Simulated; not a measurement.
**Ti_Mg (−1) in a 72-atom cell of MgF2 (P4_2/mnm)**

One charge state (−1) of a substitutional impurity in MgF2 (P4_2/mnm), run in a cell of 72 host atoms with 1 Mg taken out and 1 Ti put in.

Program: an electronic-structure code. Level of theory: plane-wave PAW DFT, PBEsol; relaxation and single points of a defect supercell at fixed charge in a uniform background. Results are calculated unless marked as measured.

## Step 1: Starting point

The cell holds 72 atoms: 23 Mg, 48 F and 1 Ti. Cell: a = 9.279 Å, b = 9.279 Å, c = 9.191 Å, α = 90.0°, β = 90.0°, γ = 90.0°. It derives from MgF2 (space group P4_2/mnm). Nearest the centre at fractional (0.500, 0.500, 0.667): Ti68 at 0.00 Å, F15 at 1.99 Å, F71 at 1.99 Å, F28 at 2.00 Å, F54 at 2.00 Å, F34 at 2.00 Å, F48 at 2.00 Å, Mg62 at 3.06 Å. The cell carries charge −1.

The host's dielectric constants go in as inputs: (2.03, 2.03, 2.06) for the electrons alone, (5.73, 5.73, 4.84) with the ions, from a response run on this crystal (DFPT, PBEsol) at that run's own cell.

The cell's shortest repeat is 9.2 Å.

Spin is on, and the cell's moment is fixed at 3 μB.

## Step 2: Relaxing the atoms, PBEsol

Each atom starts 0.05 Å or so off its site in a random direction: a symmetric start keeps its symmetry, and would miss off-centre moves and Jahn–Teller distortions. Forces are taken at one point at (¼, ¼, ¼). The cell holds 1 electron more than the neutral one, with a uniform background that keeps it neutral on the whole. The moment is locked at 3 μB to get this spin state; other moments, where tried, are runs of their own.

File qm1_M3.relax/input.yaml:

```yaml
crystal:
  lattice:
    - [9.27873723, 0.0, 0.0]
    - [0.0, 9.27873723, 0.0]
    - [0.0, 0.0, 9.19092355]
  atoms:
    - { symbol: Mg, position: [0.25, 0.25, 0.16666667] }
    - { symbol: Mg, position: [0.0, 0.0, 0.0] }
    - { symbol: F, position: [0.34826869, 0.34826869, 0.0] }
    - { symbol: F, position: [0.40173131, 0.09826869, 0.16666667] }
    - { symbol: F, position: [0.15173131, 0.15173131, 0.0] }
    - { symbol: F, position: [0.09826869, 0.40173131, 0.16666667] }
    - { symbol: Mg, position: [0.25, 0.25, 0.5] }
    - { symbol: Mg, position: [0.0, 0.0, 0.33333333] }
    - { symbol: F, position: [0.34826869, 0.34826869, 0.33333333] }
    - { symbol: F, position: [0.40173131, 0.09826869, 0.5] }
    - { symbol: F, position: [0.15173131, 0.15173131, 0.33333333] }
    - { symbol: F, position: [0.09826869, 0.40173131, 0.5] }
    - { symbol: Mg, position: [0.25, 0.25, 0.83333333] }
    - { symbol: Mg, position: [0.0, 0.0, 0.66666667] }
    - { symbol: F, position: [0.34826869, 0.34826869, 0.66666667] }
    - { symbol: F, position: [0.40173131, 0.09826869, 0.83333333] }
    - { symbol: F, position: [0.15173131, 0.15173131, 0.66666667] }
    - { symbol: F, position: [0.09826869, 0.40173131, 0.83333333] }
    - { symbol: Mg, position: [0.25, 0.75, 0.16666667] }
    - { symbol: Mg, position: [0.0, 0.5, 0.0] }
    - { symbol: F, position: [0.34826869, 0.84826869, 0.0] }
    - { symbol: F, position: [0.40173131, 0.59826869, 0.16666667] }
    - { symbol: F, position: [0.15173131, 0.65173131, 0.0] }
    - { symbol: F, position: [0.09826869, 0.90173131, 0.16666667] }
    - { symbol: Mg, position: [0.25, 0.75, 0.5] }
    - { symbol: Mg, position: [0.0, 0.5, 0.33333333] }
    - { symbol: F, position: [0.34826869, 0.84826869, 0.33333333] }
    - { symbol: F, position: [0.40173131, 0.59826869, 0.5] }
    - { symbol: F, position: [0.15173131, 0.65173131, 0.33333333] }
    - { symbol: F, position: [0.09826869, 0.90173131, 0.5] }
    - { symbol: Mg, position: [0.25, 0.75, 0.83333333] }
    - { symbol: Mg, position: [0.0, 0.5, 0.66666667] }
    - { symbol: F, position: [0.34826869, 0.84826869, 0.66666667] }
    - { symbol: F, position: [0.40173131, 0.59826869, 0.83333333] }
    - { symbol: F, position: [0.15173131, 0.65173131, 0.66666667] }
    - { symbol: F, position: [0.09826869, 0.90173131, 0.83333333] }
    - { symbol: Mg, position: [0.75, 0.25, 0.16666667] }
    - { symbol: Mg, position: [0.5, 0.0, 0.0] }
    - { symbol: F, position: [0.84826869, 0.34826869, 0.0] }
    - { symbol: F, position: [0.90173131, 0.09826869, 0.16666667] }
    - { symbol: F, position: [0.65173131, 0.15173131, 0.0] }
    - { symbol: F, position: [0.59826869, 0.40173131, 0.16666667] }
    - { symbol: Mg, position: [0.75, 0.25, 0.5] }
    - { symbol: Mg, position: [0.5, 0.0, 0.33333333] }
    - { symbol: F, position: [0.84826869, 0.34826869, 0.33333333] }
    - { symbol: F, position: [0.90173131, 0.09826869, 0.5] }
    - { symbol: F, position: [0.65173131, 0.15173131, 0.33333333] }
    - { symbol: F, position: [0.59826869, 0.40173131, 0.5] }
    - { symbol: Mg, position: [0.75, 0.25, 0.83333333] }
    - { symbol: Mg, position: [0.5, 0.0, 0.66666667] }
    - { symbol: F, position: [0.84826869, 0.34826869, 0.66666667] }
    - { symbol: F, position: [0.90173131, 0.09826869, 0.83333333] }
    - { symbol: F, position: [0.65173131, 0.15173131, 0.66666667] }
    - { symbol: F, position: [0.59826869, 0.40173131, 0.83333333] }
    - { symbol: Mg, position: [0.75, 0.75, 0.16666667] }
    - { symbol: Mg, position: [0.5, 0.5, 0.0] }
    - { symbol: F, position: [0.84826869, 0.84826869, 0.0] }
    - { symbol: F, position: [0.90173131, 0.59826869, 0.16666667] }
    - { symbol: F, position: [0.65173131, 0.65173131, 0.0] }
    - { symbol: F, position: [0.59826869, 0.90173131, 0.16666667] }
    - { symbol: Mg, position: [0.75, 0.75, 0.5] }
    - { symbol: Mg, position: [0.5, 0.5, 0.33333333] }
    - { symbol: F, position: [0.84826869, 0.84826869, 0.33333333] }
    - { symbol: F, position: [0.90173131, 0.59826869, 0.5] }
    - { symbol: F, position: [0.65173131, 0.65173131, 0.33333333] }
    - { symbol: F, position: [0.59826869, 0.90173131, 0.5] }
    - { symbol: Mg, position: [0.75, 0.75, 0.83333333] }
    - { symbol: Ti, position: [0.5, 0.5, 0.66666667], spin: 3.0 }
    - { symbol: F, position: [0.84826869, 0.84826869, 0.66666667] }
    - { symbol: F, position: [0.90173131, 0.59826869, 0.83333333] }
    - { symbol: F, position: [0.65173131, 0.65173131, 0.66666667] }
    - { symbol: F, position: [0.59826869, 0.90173131, 0.83333333] }
  host:
    repeats: [2, 2, 3]
    atoms:
      - { symbol: Mg, position: [0.5, 0.5, 0.5] }
      - { symbol: Mg, position: [0.0, 0.0, 0.0] }
      - { symbol: F, position: [0.69653738, 0.69653738, 0.0] }
      - { symbol: F, position: [0.80346262, 0.19653738, 0.5] }
      - { symbol: F, position: [0.30346262, 0.30346262, 0.0] }
      - { symbol: F, position: [0.19653738, 0.80346262, 0.5] }
total_charge: -1
basis:
  ecutwfc: 420
  xc_grid: 2
hamiltonian:
  xc: pbesol
  pseudopotentials: { kind: paw, paw: { folder: soft_1 }, xc_functional: pbe }
kpoints:
  mp_grid: { grid: [1, 1, 1], shift: [0.25, 0.25, 0.25] }
magnetization:
  spin_polarized: true
  initial_magnetization: 3
  spin_locking: { lock_magnetization: hard }
scf:
  occupations: { method: fixed }
  max_iter: 80
output:
  forces: true
  charged_corrections:
    epsilon: [2.03, 2.03, 2.06]
    static_epsilon: [5.73, 5.73, 4.84]
    defect_position: [0.5, 0.5, 0.666667]
relax:
  f_tol: 0.02
  max_steps: 80
  random_displacement: { amplitude: 0.05, seed: 2442 }
checkpoint:
  write: "../qm1_M3.relax.run"
  compress: false
  write_wavefunctions: true
  write_every: 100000
```

Run with:

```console
dft run input.yaml --threads 4 --pin off --max-ram 15073MiB --backend cpu --events-out ev --progress --plain --runs-dir out
```

Numbers of over 12 decimals in the logs are rounded to 6 here.

What it wrote:

```text
[... repeated set-up lines and file paths are left out, and long positions are rounded to six places ...]
Engine: dft, aarch64-unknown-linux-gnu
Pseudopotentials: kind: paw
Pseudopotential: Mg, paw, valence charge 10, recommended cutoff 420 eV (normal), soft_1/Mg.paw
Pseudopotential: F, paw, valence charge 7, recommended cutoff 420 eV (normal), soft_1/F.paw
Pseudopotential: Ti, paw, valence charge 12, recommended cutoff 420 eV (normal), soft_1/Ti.paw
Functional definition: PBEsol
  exchange = pbesol_x
  correlation = pbesol_c
Crystal: 72 atoms, lattice volume = 791.292 Å³
Basis set: ecut = 420 eV, 15483 PW (Γ), exchange–correlation on 128×128×128 points (8 copies of the dense FFT grid, shifted against one another)
Bands: 363, of which v1, the nominal top of the filled ones, is band 290 counted from 1 (289 counted from 0)
Symmetry: 1 space group operations
k-points: 1
Non-local potential: Mg, projectors of the file, l = 0: 3, l = 1: 2, l = 2: 1
Non-local potential: F, projectors of the file, l = 0: 2, l = 1: 2, l = 2: 1
Non-local potential: Ti, projectors of the file, l = 0: 3, l = 1: 2, l = 2: 3, l = 3: 1
PAW form: soft (Blöchl's): semilocal exchange-correlation on the pseudo side does not see the compensation charge
PAW frozen core: Mg, regenerated for the run's functional, and the local potential with it (the file was generated under x = pbe(κ = 0.804, μ = 0.219515), c = pbe(β = 0.066725))
PAW frozen core: F, regenerated for the run's functional, and the local potential with it (the file was generated under x = pbe(κ = 0.804, μ = 0.219515), c = pbe(β = 0.066725))
PAW frozen core: Ti, regenerated for the run's functional, and the local potential with it (the file was generated under x = pbe(κ = 0.804, μ = 0.219515), c = pbe(β = 0.066725))
PAW one-centre angular grid: Mg, 110 points (default); XC on 64 Gauss nodes
PAW one-centre angular grid: F, 110 points (default); XC on 64 Gauss nodes
PAW one-centre angular grid: Ti, 590 points (default); XC on 64 Gauss nodes
Initial density: superposition of atomic densities (chi_scale 0.1, normalization cell, long waves kept (reshape's long-wave potential 0.14 eV rms))
Starting moments: Σ|m| = 3 μB on 1 of 72 sites
Initial wavefunctions: pseudopotential atomic-orbital guess
Functional: x = pbesol(κ = 0.804, μ = 0.123457), c = pbesol(β = 0.046)
SCF iter   1: F=—  HF=-85016.704905 eV  |F-HF|=—  |Δ(HF+E_count)|=         —  Δρ=6.97e-2 (↑6.96e-2 ↓6.97e-2)  dr2=1.42e2  dr2_m=2.98e-1  M=3.000 μB ∫|m|=3.322 μB  β_m=0.30  ethr=3.10e-3  ⟨swp⟩=5.0  Hψ=2152  notcnv=0  defer=139
preconditioner: auto → Resta (q_TF=auto, 2.590 Å⁻¹)  ε∞=3.1  [insulator: Δε(μ)=1.595 eV  Ē_g=17.734 eV  n_scr=250 (ndim 8)  ℏωp=26.0 eV  f_vac=0.003  ε∞_Penn≈3.1]
spin=Collinear: Resta preconditioning applied to the charge; magnetization (m = ρ↑ − ρ↓) channel mixes plain (no charge-response kernel on spin).
SCF iter   2: F=—  HF=-84986.527664 eV  |F-HF|=—  |Δ(HF+E_count)|=    3.02e1  Δρ=3.52e-2 (↑3.47e-2 ↓3.52e-2)  dr2=3.36e1  dr2_m=5.12e-1  M=3.000 μB ∫|m|=3.103 μB  β_m=0.40  ethr=3.10e-3  ⟨swp⟩=2.5  Hψ=1328  notcnv=0  defer=140
SCF iter   3: F=—  HF=-84982.141170 eV  |F-HF|=—  |Δ(HF+E_count)|=    4.39e0  Δρ=4.98e-2 (↑4.98e-2 ↓1.65e-2)  dr2=3.98e1  dr2_m=5.30e0  M=3.000 μB ∫|m|=3.095 μB  β_m=0.70  ethr=3.10e-3  ⟨swp⟩=2.5  Hψ=1322  notcnv=0  defer=139
SCF iter   4: F=—  HF=-84985.770848 eV  |F-HF|=—  |Δ(HF+E_count)|=    3.63e0  Δρ=3.82e-2 (↑3.82e-2 ↓1.19e-2)  dr2=2.83e1  dr2_m=2.15e0  M=3.000 μB ∫|m|=3.242 μB  β_m=0.57  ethr=3.10e-3  ⟨swp⟩=3.5  Hψ=1621  notcnv=0  defer=141
SCF iter   5: F=—  HF=-84982.621416 eV  |F-HF|=—  |Δ(HF+E_count)|=    3.15e0  Δρ=2.99e-2 (↑2.99e-2 ↓5.28e-3)  dr2=1.80e1  dr2_m=1.64e0  M=3.000 μB ∫|m|=3.259 μB  β_m=0.69  ethr=3.10e-3  ⟨swp⟩=3.0  Hψ=1182  notcnv=0  defer=139
SCF iter   6: F=—  HF=-84980.814051 eV  |F-HF|=—  |Δ(HF+E_count)|=    1.81e0  Δρ=2.38e-2 (↑2.38e-2 ↓1.88e-3)  dr2=1.19e1  dr2_m=1.09e0  M=3.000 μB ∫|m|=3.237 μB  β_m=0.84  ethr=3.10e-3  ⟨swp⟩=2.0  Hψ=1082  notcnv=0  defer=140
SCF iter   7: F=—  HF=-84979.321522 eV  |F-HF|=—  |Δ(HF+E_count)|=    1.49e0  Δρ=1.74e-2 (↑1.74e-2 ↓2.00e-3)  dr2=6.84e0  dr2_m=5.61e-1  M=3.000 μB ∫|m|=3.192 μB  β_m=0.78  ethr=2.06e-3  ⟨swp⟩=2.5  Hψ=796  notcnv=0  defer=134
SCF iter   8: F=—  HF=-84978.970319 eV  |F-HF|=—  |Δ(HF+E_count)|=   3.51e-1  Δρ=1.04e-2 (↑1.04e-2 ↓6.09e-4)  dr2=5.19e-1  dr2_m=1.91e-1  M=3.000 μB ∫|m|=3.057 μB  β_m=0.77  ethr=1.18e-3  ⟨swp⟩=3.0  Hψ=700  notcnv=0  defer=141
SCF iter   9: F=—  HF=-84978.977917 eV  |F-HF|=—  |Δ(HF+E_count)|=   7.60e-3  Δρ=8.91e-3 (↑8.91e-3 ↓4.99e-4)  dr2=4.48e-1  dr2_m=1.41e-1  M=3.000 μB ∫|m|=3.055 μB  β_m=0.61  ethr=8.97e-5  ⟨swp⟩=2.0  Hψ=779  notcnv=0  defer=140
SCF iter  10: F=—  HF=-84979.010375 eV  |F-HF|=—  |Δ(HF+E_count)|=   3.25e-2  Δρ=5.75e-3 (↑5.75e-3 ↓2.89e-4)  dr2=3.17e-1  dr2_m=6.06e-2  M=3.000 μB ∫|m|=3.055 μB  β_m=0.82  ethr=7.74e-5  ⟨swp⟩=2.0  Hψ=1124  notcnv=0  defer=143
SCF iter  11: F=—  HF=-84978.987351 eV  |F-HF|=—  |Δ(HF+E_count)|=   2.30e-2  Δρ=2.92e-3 (↑2.92e-3 ↓2.00e-4)  dr2=1.24e-1  dr2_m=1.56e-2  M=3.000 μB ∫|m|=3.055 μB  β_m=0.91  ethr=5.47e-5  ⟨swp⟩=2.5  Hψ=1125  notcnv=0  defer=143
[...]
relax step   2: F+E_penalty+E_count = -84979.56287822 eV  Δ(F+E_penalty+E_count) = -6.033e-1 eV  max|allowed force component| = 9.208e-1 eV/Å  Δτ_max = 0.0665 Å  (14 SCF iters, dr2 threshold 1.00e-4 eV, accepted)
relax step   3: F+E_penalty+E_count = -84980.03346511 eV  Δ(F+E_penalty+E_count) = -4.706e-1 eV  max|allowed force component| = 1.719e-1 eV/Å  Δτ_max = 0.1047 Å  (13 SCF iters, dr2 threshold 5.30e-5 eV, accepted)
relax step   4: F+E_penalty+E_count = -84979.94722900 eV  Δ(F+E_penalty+E_count) = +8.624e-2 eV  max|allowed force component| = 4.309e-1 eV/Å  Δτ_max = 0.2000 Å  (11 SCF iters, dr2 threshold 1.85e-6 eV, rejected (line search))
relax step   5: F+E_penalty+E_count = -84980.06308119 eV  Δ(F+E_penalty+E_count) = -2.962e-2 eV  max|allowed force component| = 4.464e-2 eV/Å  Δτ_max = 0.0522 Å  (16 SCF iters, accepted)
[...]
relax step   6: F+E_penalty+E_count = -84980.06651783 eV  Δ(F+E_penalty+E_count) = -3.437e-3 eV  max|allowed force component| = 1.262e-2 eV/Å  Δτ_max = 0.0132 Å  (11 SCF iters, accepted)
NSCF: frozen V_eff on 1 k-points
the band table was solved once a step of the walk had ended and its energy, with any forces and stress, was formed, with the checks that follow a solve (2987 applications of the Hamiltonian). They found nothing against the state; [...]
SCF converged after 11 iterations
Stability checked in part: among states of this total moment the steps that led to this state did not find it unstable. No probe was made; neither looks for a lower state of another moment (fixed_total_moment; see scf.lower_state_search)
Magnetization: 3.0000 μB (291.0000 up, 288.0000 down)
Absolute magnetization: 3.0601 μB (∫|ρ↑−ρ↓|, with the PAW one-centre terms)
Spin contamination: 0.0032 ħ² per cell (⟨S²⟩ above its minimum at these occupations)
Per-site moments (μB) at R_I (Å): [(0.00250398, 0.819243), (0.00242581, 0.817761), (0.00182159, 0.819243), [... 69 left out ...]
Free energy (F): -84980.066518 eV
Harris-Foulkes:  -84980.066518 eV  (|F-HF|=1.08e-8)
Internal energy: -84980.066518 eV  (E = F + TS)
E sigma→0 (E₀):  -84980.066518 eV
Fermi energy:    9.735601 (↑ 9.735601, ↓ 2.213275) eV
--- Per-component energies (eV) ---
  E_band       = -9697.247652
  E_kinetic    = 11477.148733
  E_local      = -65661.704223  (includes V_loc(G=0)·N_el)
  E_nonlocal   = 8763.970555
  E_hartree    = 23026.710254
  E_xc         = -4404.781696
  E_vxc        = -5685.854058  (∫ρ·V_xc dr)
  E_paw        = -17204.610680  (= ΣΔE_a)
  E_vpaw       = -4644.262644  (= ΣTr[D̂ρ^β])
  E_aug_tail   = 0.029700  (compensation charges beyond the density's cutoff)
  E_ewald      = -40980.359626
  E_core_change = 3.530466  (= ΣΔE_core)
  E_smearing   = -0.000000  (= −TS)
  E_closure    = 0.000000  (closes the sum)
  E_deformation_potential = -13.018109  (in the stress; not in F)
  Σ components = -84980.066518   (vs F -84980.066518, Δ=0.00e0)
--- Forces (eV/Å), atoms counted from 1 ---
  atom   1  Mg    -0.00053977    -0.01262460     0.00251757
  atom   2  Mg    -0.00287258     0.00351519    -0.00481579
  [... 12 atoms left out ...]
  atom  15  F      0.00400663     0.00132808     0.00140292
  [... 12 atoms left out ...]
  atom  28  F     -0.00608609    -0.00248658     0.00371851
  [... 5 atoms left out ...]
  atom  34  F      0.00242260    -0.00830218    -0.00060359
  atom  35  F     -0.00858727    -0.00655048    -0.00207691
  [... 12 atoms left out ...]
  atom  48  F      0.00015450     0.00034978     0.00338245
  [... 5 atoms left out ...]
  atom  54  F     -0.00564184     0.00854791    -0.00327933
  [... 1 atom left out ...]
  atom  56  Mg    -0.00197435    -0.00395034     0.00350464
  [... 5 atoms left out ...]
  atom  62  Mg     0.00479796    -0.00103247    -0.00265444
  [... 5 atoms left out ...]
  atom  68  Ti     0.00895527     0.00435917     0.00273669
  [... 2 atoms left out ...]
  atom  71  F     -0.01161276    -0.00915836    -0.00384867
  [... 1 atom left out ...]
  max |Σ_I F_I| component: 6.67e-6 eV/Å
--- Charged-cell corrections in eV (Makov–Payne, q = -1.000 e, ε = [5.730, 5.730, 4.840]) ---
  F (periodic)     = -84980.066518  (uncorrected; the corrections below are reported, never added to it)
  E_corr1          = +0.406973  (monopole, q²α_M/2ε̄L, of the cell on which ε is isotropic)
  F Makov-Payne    = -84979.659545  (F + E_corr1; no measured alignment; for a localised charge, not one spread in a band: unchecked)
  no potential alignment in this run, which stands beside a crystal: run the host's input off dft write-host-input, and read the two finished runs by dft place-levels (neither reads a slab, a wire or a sheet, whose cell leaves a vacuum)
--- Band table (eV) ---
  k-point 0 ↑: bands = ["-68.1830", "-68.1795", "-68.1688", "-68.1666", [... 355 left out ...] "17.8268", "17.8547", "17.9230", "17.9731"]
  k-point 0 ↓: bands = ["-68.1798", "-68.1768", "-68.1663", "-68.1640", [... 355 left out ...] "17.8765", "17.9143", "17.9846", "18.0319"]
--- Relaxed structure (6 steps of the walk, 5 accepted, 0 SCFs on fresh bases) ---
  F+E_penalty+E_count = -84980.06651783 eV   max|allowed force component| = 1.262e-2 eV/Å
  atoms:
    - { symbol: Mg, position: [0.250960, 0.248992, 0.166732] }
    - { symbol: Mg, position: [0.000589, -0.000813, 0.000528] }
    [... 12 atoms left out ...]
    - { symbol: F, position: [0.335917, 0.345743, 0.666617] }
    [... 12 atoms left out ...]
    - { symbol: F, position: [0.393382, 0.596999, 0.484896] }
    [... 5 atoms left out ...]
    - { symbol: F, position: [0.393495, 0.596972, 0.848270] }
    - { symbol: F, position: [0.151068, 0.651546, 0.666734] }
    [... 12 atoms left out ...]
    - { symbol: F, position: [0.607640, 0.401507, 0.485263] }
    [... 5 atoms left out ...]
    - { symbol: F, position: [0.607935, 0.401416, 0.848667] }
    [... 1 atom left out ...]
    - { symbol: Mg, position: [0.500633, 0.499214, 0.002564] }
    [... 5 atoms left out ...]
    - { symbol: Mg, position: [0.500453, 0.499129, 0.330943] }
    [... 5 atoms left out ...]
    - { symbol: Ti, position: [0.500509, 0.499133, 0.666773] }
    [... 2 atoms left out ...]
    - { symbol: F, position: [0.665047, 0.652755, 0.667005] }
    [... 1 atom left out ...]
```

It took 4 min on 4 threads of Arm Neoverse V2, shared host; peak memory 3.2 GiB; 16 min of CPU time.

Relaxation path:

| step | energy less that of the first step (eV) | largest force component (eV/Å) |
| --- | --- | --- |
| 1 | 0.0000 | 1.6816 |
| 2 | -0.6033 | 0.9208 |
| 3 | -1.0738 | 0.1719 |
| 4 | -0.9876 | 0.4309 |
| 5 | -1.1035 | 0.0446 |
| 6 | -1.1069 | 0.0126 |

Relaxation step 4 was tried and not accepted.

The atoms that moved most (Å, from the sites as typed, ahead of the random displacement, the mean shift of all atoms taken out):

| atom | dx | dy | dz | length |
| --- | --- | --- | --- | --- |
| F54 | 0.085 | 0.005 | 0.140 | 0.163 |
| F28 | -0.082 | -0.004 | -0.140 | 0.163 |
| F48 | 0.082 | 0.005 | -0.137 | 0.160 |
| F34 | -0.081 | -0.004 | 0.136 | 0.159 |
| F15 | -0.120 | -0.016 | -0.002 | 0.121 |
| F71 | 0.119 | 0.017 | 0.002 | 0.120 |
| F39 | 0.040 | -0.029 | 0.017 | 0.052 |
| F29 | -0.039 | 0.028 | -0.017 | 0.051 |

The largest force component ends at 0.0126 eV/Å, within the tolerance of 0.02 eV/Å. The energy fell by 1.11 eV, counted from the randomly displaced start.

Neighbours of Ti68 at the end:

| atom | distance (Å) |
| --- | --- |
| F15 | 2.088 |
| F71 | 2.089 |
| F48 | 2.143 |
| F34 | 2.143 |
| F28 | 2.146 |
| F54 | 2.147 |
| Mg56 | 3.086 |
| Mg62 | 3.087 |

(Continued in part 2 of 2.)

[Logs are printed without paths, hosts, clocks, repeated set-up lines and the standing remarks that a program may print on its own settings, such as how far it seeks lower states.]

[Hosts, paths, dates, database ids (printed as entryN), source tags and the programs' standing remarks are cut or masked in the printed files.]

[A defect's name tells the site on which it was built; relaxed atoms can leave that site.]

[For some hosts the program warned that the k-mesh of the response run may be too coarse for force constants and the static dielectric constant; such warnings are not shown here.]
